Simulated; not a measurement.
```cif
data_luh2
_symmetry_space_group_name_H-M 'Fm-3m'
_symmetry_Int_Tables_number 225
_cell_length_a 4.9585
_cell_length_b 4.9585
_cell_length_c 4.9585
_cell_angle_alpha 90.000
_cell_angle_beta 90.000
_cell_angle_gamma 90.000
_cell_volume 121.91
loop_
_atom_site_label
_atom_site_type_symbol
_atom_site_symmetry_multiplicity
_atom_site_Wyckoff_symbol
_atom_site_fract_x
_atom_site_fract_y
_atom_site_fract_z
_atom_site_occupancy
Lu1 Lu 4 a 0.00000 0.00000 0.00000 1
H1 H 8 c 0.25000 0.75000 0.75000 1
_calc_subject 'LuH2 (Fm-3m): converging λ and the resistivity'
_calc_method 'DFT PBEsol, scalar-relativistic, plane waves, PAW'
_calc_program 'unnamed code'
_calc_settings_of_one_run 'cutoff 420 eV, 12×12×12 k-mesh, Methfessel-Paxton occupations, smearing width 0.2 eV, 12×12×12 scattering mesh, 2×2×2 q-mesh'
_calc_cost '16 runs, 7.2 min in all on 4 threads of Arm Neoverse V1, shared host (the runs of this entry)'
_calc_notes 'The program’s warnings: eigensolver not converged. The Sommerfeld coefficient follows from γ = (π²/3) k_B² N(E_F)(1 + λ) with both spins counted, 1.71 with the factor and 1.36 without (mJ/(mol K²), run with k mesh 12×12×12). In the run quoted no mode is imaginary at the wavevectors of the 2×2×2 mesh; wavevectors off that mesh are interpolated. Only scattering by harmonic phonons counts; impurities, grain boundaries and thermal expansion are left out.'
_calc_run 'PBEsol, q 2×2×2, k 12×12×12, scattering 12×12×12 (k mesh 12×12×12)'
_calc_coupling_constant_lambda '0.251'
_calc_log_mean_phonon_energy_omega_log '26.4 meV'
_calc_states_at_the_fermi_level '0.289 states/eV/spin/cell'
_calc_resistivity_at_300_k '10.8 μΩ cm'
_calc_drude_plasma_energy '5.11 eV'
_calc_resistivity_times_mean_free_path '13.8 × 10⁻¹⁶ Ω m²'
_calc_change_between_its_two_finest_scattering_meshes 'λ 2 %'
_calc_time_of_that_run '49 s'
```

[Logs are printed without paths, hosts, clocks, repeated set-up lines and the standing remarks that a program may print on its own settings, such as how far it seeks lower states.]

[Hosts, paths, dates, database ids (printed as entryN), source tags and the programs' standing remarks are cut or masked in the printed files.]
